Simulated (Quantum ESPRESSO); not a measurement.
# Bands by layer and vacuum level of the (110) face of hcp Be (28-atom slab), part 5 of 8

Wanted: the bands by layer, the work function or ionisation potential, and valence spectra of the (110) face of hcp Be (28-atom slab).

Quantum ESPRESSO 7.5; DFT, PBEsol, plane waves, ultrasoft GBRV pseudopotentials, scalar-relativistic.

So far, work function, upper face (eV): step 4 (planar potential and vacuum level) 4.03.

### 6. Bands by layer (continued)

Peaks of A(k,E) at the labelled points: for each region the eleven nearest the zero at most, each over 6 % of that point's highest, and the highest may be left out; weight and spread sum the levels within three half widths or 0.3 eV, so near peaks share levels. Peaks of the spectral function, the first 40 of 126 rows:

```
point  weight on  E (eV)  A (1/eV)  weight near the peak  rms spread of levels (eV)
    X      total   -4.14     6.712                     2                          0
    X      total   -3.46     7.236                     2                          0
    X      total   -3.08     8.127                     4                      0.117
    X      total   -2.86     8.164                     4                      0.117
    X      total   -2.48      7.31                     2                          0
    X      total   -1.72     11.68                     4                      0.036
    X      total   -1.12     6.873                     2                          0
    X      total    0.38     6.964                     2                          0
    X      total    0.86     7.716                     2                          0
    X      total    1.52     15.32                     6                      0.074
    X      total    2.74     6.538                     2                          0
    X        top   -3.46     0.652                  0.14                          0
    X        top   -3.08     1.733                 0.944                      0.117
    X        top   -2.86     2.055                 0.944                      0.117
    X        top   -2.48     2.095                 0.589                          0
    X        top   -1.72     3.035                 1.039                      0.036
    X        top   -1.12     1.571                 0.454                          0
    X        top    0.38     1.499                 0.431                          0
    X        top    0.86     1.654                 0.431                          0
    X        top    1.24     2.142                  1.62                      0.133
    X        top    1.52     3.088                 1.185                      0.074
    X        top    2.74     1.626                   0.5                          0
    X     middle   -3.46     4.119                 1.224                          0
    X     middle   -3.08     1.934                 0.996                      0.115
    X     middle   -2.86     2.401                 0.996                      0.115
    X     middle   -2.48      2.26                 0.618                          0
    X     middle    -1.7     3.833                 1.317                      0.036
    X     middle   -1.12     1.921                  0.55                          0
    X     middle    0.38     2.138                 0.601                          0
    X     middle    0.86      3.04                 0.809                          0
    X     middle    1.38     5.302                 2.825                      0.117
    X     middle     1.5     4.967                 2.825                      0.117
    X     middle    2.74     2.361                 0.723                          0
    Γ      total   -2.36     9.118                     3                      0.038
    Γ      total   -1.68     4.983                     2                      0.073
    Γ      total   -1.56     5.111                     3                       0.17
    Γ      total   -1.28     4.395                     2                      0.132
    Γ      total   -0.94     4.754                     2                      0.083
    Γ      total    -0.8     4.641                     2                      0.083
    Γ      total   -0.06     7.607                     3                      0.072
```

States with weight above 0.08 nearest the zero at X of the zone, within the window kept, -8.0 to 3.8 eV (levels that the program groups as degenerate share a row):

```
E (eV)  weight, total  weight, top  weight, middle
 -2.49           2.00         0.59            0.62
 -1.75           2.00         0.57            0.61
 -1.68           2.00         0.46            0.70
 -1.13           2.00         0.45            0.55
  0.39           2.00         0.43            0.60
  0.86           2.00         0.43            0.81
  1.21           2.00         0.43            0.61
  1.37           2.00         0.38            1.10
  1.51           2.00         0.33            0.75
  1.53           2.00         0.48            0.36
```

States with weight above 0.08 nearest the zero at Y of the zone, within the window kept, -8.0 to 3.8 eV (levels that the program groups as degenerate share a row):

```
E (eV)  weight, total  weight, top  weight, middle
 -1.67           2.00         0.48            0.69
 -1.54           2.00         0.41            0.40
 -0.92           2.00         0.57            0.63
 -0.40           2.00         0.48            0.58
 -0.10           2.00         0.52            0.75
  0.76           2.00         0.49            0.66
  0.94           2.00         0.42            0.56
  1.35           2.00         0.06            1.49
  1.39           2.00         0.43            0.59
  1.53           2.00         0.59            0.26
```

States with weight above 0.08 nearest the zero at S of the zone, within the window kept, -8.0 to 3.8 eV (levels that the program groups as degenerate share a row):

```
E (eV)  weight, total  weight, top  weight, middle
 -7.18           4.00         0.25            2.52
 -6.86           4.00         0.76            0.88
 -6.34           4.00         1.09            1.31
 -5.69           4.00         1.03            1.54
 -4.89           4.00         0.77            1.12
 -4.05           4.00         0.44            2.11
 -2.85           4.00         1.64            0.38
  0.90           4.00         1.75            0.23
  2.24           4.00         0.47            2.22
  3.68           4.00         0.87            1.12
```

### 7. Before relaxation: self-consistent run

The unrelaxed cell shows how much of the result comes from relaxation.

Input file scf.in:

```
&control
  calculation = 'scf'
  prefix = 'pes'
  outdir = './tmp'
  pseudo_dir = './pp'
  tprnfor = .true.
/
&system
  ibrav = 0
  nat = 28
  ntyp = 1
  ecutwfc = 40.0
  ecutrho = 200.0
  occupations = 'smearing'
  nbnd = 76
  smearing = 'fd'
  degauss = 0.00367
/
&electrons
  conv_thr = 1.7e-07
  mixing_beta = 0.3
  electron_maxstep = 120
  mixing_mode = 'local-TF'
/
ATOMIC_SPECIES
Be 9.0122 be_pbesol_v1.4.uspp.F.UPF
CELL_PARAMETERS angstrom
 3.584200000 0.000000000 0.000000000
 0.000000000 3.958255711 0.000000000
 0.000000000 0.000000000 28.854450000
ATOMIC_POSITIONS crystal
Be 0.750000000 0.333333333 0.757403104
Be 0.250000000 0.666666667 0.757403104
Be 0.750000000 0.833333333 0.717802627
Be 0.250000000 0.166666667 0.717802627
Be 0.750000000 0.333333333 0.678202149
Be 0.250000000 0.666666667 0.678202149
Be 0.750000000 0.833333333 0.638601671
Be 0.250000000 0.166666667 0.638601671
Be 0.750000000 0.333333333 0.599001194
Be 0.250000000 0.666666667 0.599001194
Be 0.750000000 0.833333333 0.559400716
Be 0.250000000 0.166666667 0.559400716
Be 0.750000000 0.333333333 0.519800239
Be 0.250000000 0.666666667 0.519800239
Be 0.750000000 0.833333333 0.480199761
Be 0.250000000 0.166666667 0.480199761
Be 0.750000000 0.333333333 0.440599284
Be 0.250000000 0.666666667 0.440599284
Be 0.750000000 0.833333333 0.400998806
Be 0.250000000 0.166666667 0.400998806
Be 0.750000000 0.333333333 0.361398329
Be 0.250000000 0.666666667 0.361398329
Be 0.750000000 0.833333333 0.321797851
Be 0.250000000 0.166666667 0.321797851
Be 0.750000000 0.333333333 0.282197373
Be 0.250000000 0.666666667 0.282197373
Be 0.750000000 0.833333333 0.242596896
Be 0.250000000 0.166666667 0.242596896
K_POINTS automatic
10 10 1 0 0 0
```

Started as:

```sh
$ OMP_NUM_THREADS=1 mpirun -n 4 pw.x -nk 4 -in scf.in > scf.out
```

Log:

```text
[banner, memory and clock lines left out]
Program PWSCF v.7.5 starts

          URL

     Message from routine setup:
     using ibrav=0 with symmetry is DISCOURAGED, use correct ibrav instead

     G-vector sticks info

     bravais-lattice index     =            0
     lattice parameter (alat)  =       6.7732  a.u.
     unit-cell volume          =    2762.5203 (a.u.)^3
     number of atoms/cell      =           28
     number of atomic types    =            1
     number of electrons       =       112.00
     number of Kohn-Sham states=           76
     kinetic-energy cutoff     =      40.0000  Ry
     charge density cutoff     =     200.0000  Ry
     scf convergence threshold =      1.7E-07
     mixing beta               =       0.3000
     number of iterations used =            8  local-TF  mixing
     Exchange-correlation= SLA  PW   PSX  PSC
                           (   1   4  10   8   0   0   0)

     celldm(1)=   6.773156  celldm(2)=   0.000000  celldm(3)=   0.000000
     celldm(4)=   0.000000  celldm(5)=   0.000000  celldm(6)=   0.000000

     crystal axes: (cart. coord. in units of alat)
               a(1) = (   1.000000   0.000000   0.000000 )
               a(2) = (   0.000000   1.104362   0.000000 )
               a(3) = (   0.000000   0.000000   8.050458 )

     reciprocal axes: (cart. coord. in units 2 pi/alat)
               b(1) = (  1.000000  0.000000  0.000000 )
               b(2) = (  0.000000  0.905500  0.000000 )
               b(3) = (  0.000000  0.000000  0.124217 )

     PseudoPot. # 1 for Be read from file:
     ./pp/be_pbesol_v1.4.uspp.F.UPF
     Pseudo is Ultrasoft, Zval =  4.0
     Generated by new atomic code, or converted to UPF format
     Using radial grid of  769 points,  6 beta functions with:
                l(1) =   0
                l(2) =   0
                l(3) =   0
                l(4) =   1
                l(5) =   1
                l(6) =   2
     Q(r) pseudized with 10 coefficients,  rinner =    1.000   1.000   1.000
                                                       1.000   1.000

     atomic species   valence    mass     pseudopotential
     Be                4.00     9.01220     Be( 1.00)

      8 Sym. Ops., with inversion, found ( 6 have fractional translation)

   Cartesian axes

     site n.     atom                  positions (alat units)
         1        Be     tau(   1) = (   0.7500000   0.3681208   6.0974415  )
         2        Be     tau(   2) = (   0.2500000   0.7362416   6.0974415  )
         3        Be     tau(   3) = (   0.7500000   0.9203020   5.7786396  )
         4        Be     tau(   4) = (   0.2500000   0.1840604   5.7786396  )
         5        Be     tau(   5) = (   0.7500000   0.3681208   5.4598376  )
         6        Be     tau(   6) = (   0.2500000   0.7362416   5.4598376  )
         7        Be     tau(   7) = (   0.7500000   0.9203020   5.1410357  )
         8        Be     tau(   8) = (   0.2500000   0.1840604   5.1410357  )
         9        Be     tau(   9) = (   0.7500000   0.3681208   4.8222337  )
        10        Be     tau(  10) = (   0.2500000   0.7362416   4.8222337  )
        11        Be     tau(  11) = (   0.7500000   0.9203020   4.5034317  )
        12        Be     tau(  12) = (   0.2500000   0.1840604   4.5034317  )
        13        Be     tau(  13) = (   0.7500000   0.3681208   4.1846298  )
        14        Be     tau(  14) = (   0.2500000   0.7362416   4.1846298  )
        15        Be     tau(  15) = (   0.7500000   0.9203020   3.8658278  )
        16        Be     tau(  16) = (   0.2500000   0.1840604   3.8658278  )
[...]
21        Be     tau(  21) = (   0.7500000   0.3681208   2.9094219  )
        22        Be     tau(  22) = (   0.2500000   0.7362416   2.9094219  )
        23        Be     tau(  23) = (   0.7500000   0.9203020   2.5906199  )
        24        Be     tau(  24) = (   0.2500000   0.1840604   2.5906199  )
        25        Be     tau(  25) = (   0.7500000   0.3681208   2.2718180  )
        26        Be     tau(  26) = (   0.2500000   0.7362416   2.2718180  )
        27        Be     tau(  27) = (   0.7500000   0.9203020   1.9530160  )
        28        Be     tau(  28) = (   0.2500000   0.1840604   1.9530160  )

     number of k points=    36  Fermi-Dirac smearing, width (Ry)=  0.0037
                       cart. coord. in units 2pi/alat
        k(    1) = (   0.0000000   0.0000000   0.0000000), wk =   0.0200000
        k(    2) = (   0.0000000   0.0905500   0.0000000), wk =   0.0400000
        k(    3) = (   0.0000000   0.1811000   0.0000000), wk =   0.0400000
        k(    4) = (   0.0000000   0.2716500   0.0000000), wk =   0.0400000
        k(    5) = (   0.0000000   0.3621999   0.0000000), wk =   0.0400000
        k(    6) = (   0.0000000  -0.4527499   0.0000000), wk =   0.0200000
        k(    7) = (   0.1000000   0.0000000   0.0000000), wk =   0.0400000
        k(    8) = (   0.1000000   0.0905500   0.0000000), wk =   0.0800000
        k(    9) = (   0.1000000   0.1811000   0.0000000), wk =   0.0800000
        k(   10) = (   0.1000000   0.2716500   0.0000000), wk =   0.0800000
        k(   11) = (   0.1000000   0.3621999   0.0000000), wk =   0.0800000
        k(   12) = (   0.1000000  -0.4527499   0.0000000), wk =   0.0400000
        k(   13) = (   0.2000000   0.0000000   0.0000000), wk =   0.0400000
        k(   14) = (   0.2000000   0.0905500   0.0000000), wk =   0.0800000
        k(   15) = (   0.2000000   0.1811000   0.0000000), wk =   0.0800000
        k(   16) = (   0.2000000   0.2716500   0.0000000), wk =   0.0800000
[...]
k(   29) = (   0.4000000   0.3621999   0.0000000), wk =   0.0800000
        k(   30) = (   0.4000000  -0.4527499   0.0000000), wk =   0.0400000
        k(   31) = (  -0.5000000   0.0000000   0.0000000), wk =   0.0200000
        k(   32) = (  -0.5000000   0.0905500   0.0000000), wk =   0.0400000
        k(   33) = (  -0.5000000   0.1811000   0.0000000), wk =   0.0400000
        k(   34) = (  -0.5000000   0.2716500   0.0000000), wk =   0.0400000
        k(   35) = (  -0.5000000   0.3621999   0.0000000), wk =   0.0400000
        k(   36) = (  -0.5000000  -0.4527499   0.0000000), wk =   0.0200000

     Dense  grid:   131919 G-vectors     FFT dimensions: (  32,  36, 250)

     Smooth grid:    94395 G-vectors     FFT dimensions: (  30,  32, 225)

     Initial potential from superposition of free atoms

     starting charge     111.9955, renormalised to     112.0000

     negative rho (up, down):  1.560E-04 0.000E+00
     Starting wfcs are  140 randomized atomic wfcs

[...]
4.4160   4.5807   5.5761   5.7579   5.8550   5.8562   6.1913   6.6792
     6.7605   6.7852   7.0979   7.5203

          k = 0.0000 0.0905 0.0000 ( 11831 PWs)   bands (ev):

   -96.6938 -96.6938 -96.6854 -96.6854 -96.0605 -96.0529 -96.0450 -96.0413
   -96.0386 -96.0373 -96.0359 -96.0340 -96.0336 -96.0330 -96.0312 -96.0309
   -96.0145 -96.0145 -96.0021 -96.0020 -95.9994 -95.9994 -95.9973 -95.9971
   -95.7433 -95.7433 -95.7348 -95.7348  -8.0502  -7.7046  -7.1674  -6.4405
    -5.5415  -4.4687  -3.2455  -2.5435  -2.1587  -1.9408  -1.5448  -1.1353
    -0.8841  -0.7120  -0.4590  -0.0542   0.0507   0.7305   0.8281   1.0753
     1.0867   1.3677   1.6563   1.9138   2.3891   2.4617   2.5603   3.1990
[...]
6.7509   6.8603   6.8999   6.9122

          k = 0.0000 0.1811 0.0000 ( 11771 PWs)   bands (ev):

[...]
6.4034   7.0045   7.0657   7.1893

          k = 0.0000 0.2716 0.0000 ( 11803 PWs)   bands (ev):

[...]
6.5895   6.8982   7.4168   7.4620

          k = 0.0000 0.3622 0.0000 ( 11783 PWs)   bands (ev):

[...]
7.2818   7.2936   7.6048   8.2472

          k = 0.0000-0.4527 0.0000 ( 11776 PWs)   bands (ev):

[...]
6.9931   6.9932   8.7434   8.7435

          k = 0.1000 0.0000 0.0000 ( 11821 PWs)   bands (ev):

[...]
6.6474   6.7539   7.1157   7.4901

          k = 0.1000 0.0905 0.0000 ( 11815 PWs)   bands (ev):

[...]
6.6303   6.9969   7.1500   7.2770

          k = 0.1000 0.1811 0.0000 ( 11786 PWs)   bands (ev):

[...]
6.7119   7.2457   7.2694   7.3990

          k = 0.1000 0.2716 0.0000 ( 11780 PWs)   bands (ev):

[...]
6.6587   7.2226   7.6280   7.6536

          k = 0.1000 0.3622 0.0000 ( 11781 PWs)   bands (ev):

[...]
7.6150   7.6559   7.7657   8.3686

          k = 0.1000-0.4527 0.0000 ( 11766 PWs)   bands (ev):

[...]
7.3914   7.3914   8.3014   8.3014

          k = 0.2000 0.0000 0.0000 ( 11790 PWs)   bands (ev):

[...]
6.8848   7.0437   7.0456   7.3089

          k = 0.2000 0.0905 0.0000 ( 11798 PWs)   bands (ev):

[...]
7.0576   7.1030   7.3514   7.3793

          k = 0.2000 0.1811 0.0000 ( 11804 PWs)   bands (ev):

[...]
7.0450   7.3603   7.4391   7.4997

          k = 0.2000 0.2716 0.0000 ( 11796 PWs)   bands (ev):

[...]
7.1369   7.1918   7.5387   8.0365

          k = 0.2000 0.3622 0.0000 ( 11760 PWs)   bands (ev):

[...]
k = 0.2000-0.4527 0.0000 ( 11744 PWs)   bands (ev):

[...]
k = 0.3000 0.0000 0.0000 ( 11846 PWs)   bands (ev):

[...]
k = 0.3000 0.0905 0.0000 ( 11820 PWs)   bands (ev):

[...]
k = 0.3000 0.1811 0.0000 ( 11847 PWs)   bands (ev):

[...]
k = 0.3000 0.2716 0.0000 ( 11807 PWs)   bands (ev):

[...]
k = 0.3000 0.3622 0.0000 ( 11772 PWs)   bands (ev):

[...]
k = 0.3000-0.4527 0.0000 ( 11748 PWs)   bands (ev):

[...]
k = 0.4000 0.0000 0.0000 ( 11854 PWs)   bands (ev):

[...]
k = 0.4000 0.0905 0.0000 ( 11846 PWs)   bands (ev):

[...]
k = 0.4000 0.1811 0.0000 ( 11845 PWs)   bands (ev):

[...]
k = 0.4000 0.2716 0.0000 ( 11815 PWs)   bands (ev):

[...]
k = 0.4000 0.3622 0.0000 ( 11766 PWs)   bands (ev):

[...]
8.8085   8.9339   9.1990   9.3470

          k = 0.4000-0.4527 0.0000 ( 11786 PWs)   bands (ev):

[...]
9.2520   9.2520   9.9331   9.9331

          k =-0.5000 0.0000 0.0000 ( 11830 PWs)   bands (ev):

[...]
6.8535   6.8535   7.4070   7.4070

          k =-0.5000 0.0905 0.0000 ( 11872 PWs)   bands (ev):

[...]
7.1934   7.1934   7.3670   7.3670

          k =-0.5000 0.1811 0.0000 ( 11860 PWs)   bands (ev):

[...]
7.7024   7.7024   8.0619   8.0619

          k =-0.5000 0.2716 0.0000 ( 11814 PWs)   bands (ev):

[...]
7.8902   7.8902   8.5343   8.5343

          k =-0.5000 0.3622 0.0000 ( 11766 PWs)   bands (ev):

[...]
9.2396   9.2396   9.5181   9.5184

          k =-0.5000-0.4527 0.0000 ( 11712 PWs)   bands (ev):

[...]
-96.0392 -96.0392 -96.0392 -96.0392 -96.0354 -96.0354 -96.0354 -96.0354
   -96.0049 -96.0049 -96.0049 -96.0049 -96.0021 -96.0021 -96.0021 -96.0021
   -95.7390 -95.7390 -95.7390 -95.7390  -4.1910  -4.1910  -4.1910  -4.1910
    -3.8472  -3.8472  -3.8472  -3.8472  -3.3232  -3.3232  -3.3232  -3.3232
    -2.6399  -2.6399  -2.6399  -2.6399  -1.8511  -1.8511  -1.8511  -1.8511
    -1.0568  -1.0568  -1.0568  -1.0568   0.0401   0.0401   0.0401   0.0401
     3.7457   3.7457   3.7457   3.7457   5.1717   5.1717   5.1717   5.1717
     6.5542   6.5542   6.5542   6.5542   8.1000   8.1000   8.1000   8.1000
     9.5460   9.5460   9.5460   9.5460

     the Fermi energy is     2.9735 ev

!    total energy              =    -786.46108157 Ry
     estimated scf accuracy    <       0.00000009 Ry
     smearing contrib. (-TS)   =      -0.00134086 Ry
     internal energy E=F+TS    =    -786.45974070 Ry

     The total energy is F=E-TS. E is the sum of the following terms:
     one-electron contribution =   -6046.73900821 Ry
     hartree contribution      =    2911.80611571 Ry
     xc contribution           =    -138.34715137 Ry
     ewald contribution        =    2486.82030317 Ry

     convergence has been achieved in  15 iterations

     Forces acting on atoms (cartesian axes, Ry/au):

     atom    1 type  1   force =     0.00000000   -0.00622068   -0.02265788
     atom    2 type  1   force =     0.00000000    0.00622068   -0.02265788
     atom    3 type  1   force =     0.00000000    0.00334157    0.01185905
     atom    4 type  1   force =     0.00000000   -0.00334157    0.01185905
     atom    5 type  1   force =    -0.00000000    0.00250363    0.00829093
     atom    6 type  1   force =     0.00000000   -0.00250363    0.00829093
     atom    7 type  1   force =     0.00000000   -0.00122982   -0.00179562
     atom    8 type  1   force =     0.00000000    0.00122982   -0.00179562
     atom    9 type  1   force =     0.00000000    0.00092975   -0.00302228
     atom   10 type  1   force =    -0.00000000   -0.00092975   -0.00302228
     atom   11 type  1   force =    -0.00000000   -0.00007133    0.00078477
     atom   12 type  1   force =     0.00000000    0.00007133    0.00078477
     atom   13 type  1   force =    -0.00000000   -0.00024728    0.00171102
     atom   14 type  1   force =     0.00000000    0.00024728    0.00171102
     atom   15 type  1   force =     0.00000000   -0.00024728   -0.00171102
     atom   16 type  1   force =     0.00000000    0.00024728   -0.00171102
[...]
atom   21 type  1   force =    -0.00000000   -0.00122982    0.00179562
     atom   22 type  1   force =     0.00000000    0.00122982    0.00179562
     atom   23 type  1   force =     0.00000000    0.00250363   -0.00829093
     atom   24 type  1   force =     0.00000000   -0.00250363   -0.00829093
     atom   25 type  1   force =    -0.00000000    0.00334157   -0.01185905
     atom   26 type  1   force =     0.00000000   -0.00334157   -0.01185905
     atom   27 type  1   force =     0.00000000   -0.00622068    0.02265788
     atom   28 type  1   force =    -0.00000000    0.00622068    0.02265788

     Total force =     0.056471     Total SCF correction =     0.000671

     XML data file, charge density, pseudopotentials, collected wavefunctions

                                        0.00s GPU  (     817 calls)
```

It took 6.9 min on 4 MPI ranks of Arm Neoverse V1, shared host; 28 min of CPU time.

This step gave:

* free energy: -10700.3481 eV
* Fermi energy: 2.974 eV

(Part 5 of 8 ends here.)

[Logs are printed without paths, hosts, clocks, repeated set-up lines and the standing remarks that a program may print on its own settings, such as how far it seeks lower states.]

[Hosts, paths, dates, database ids (printed as entryN), source tags and the programs' standing remarks are cut or masked in the printed files.]

[Maps of the electrostatic potential energy from the unnamed code leave out the sawtooth potential of an applied field or a dipole correction, so their vacuum need not be flat; work functions include it.]
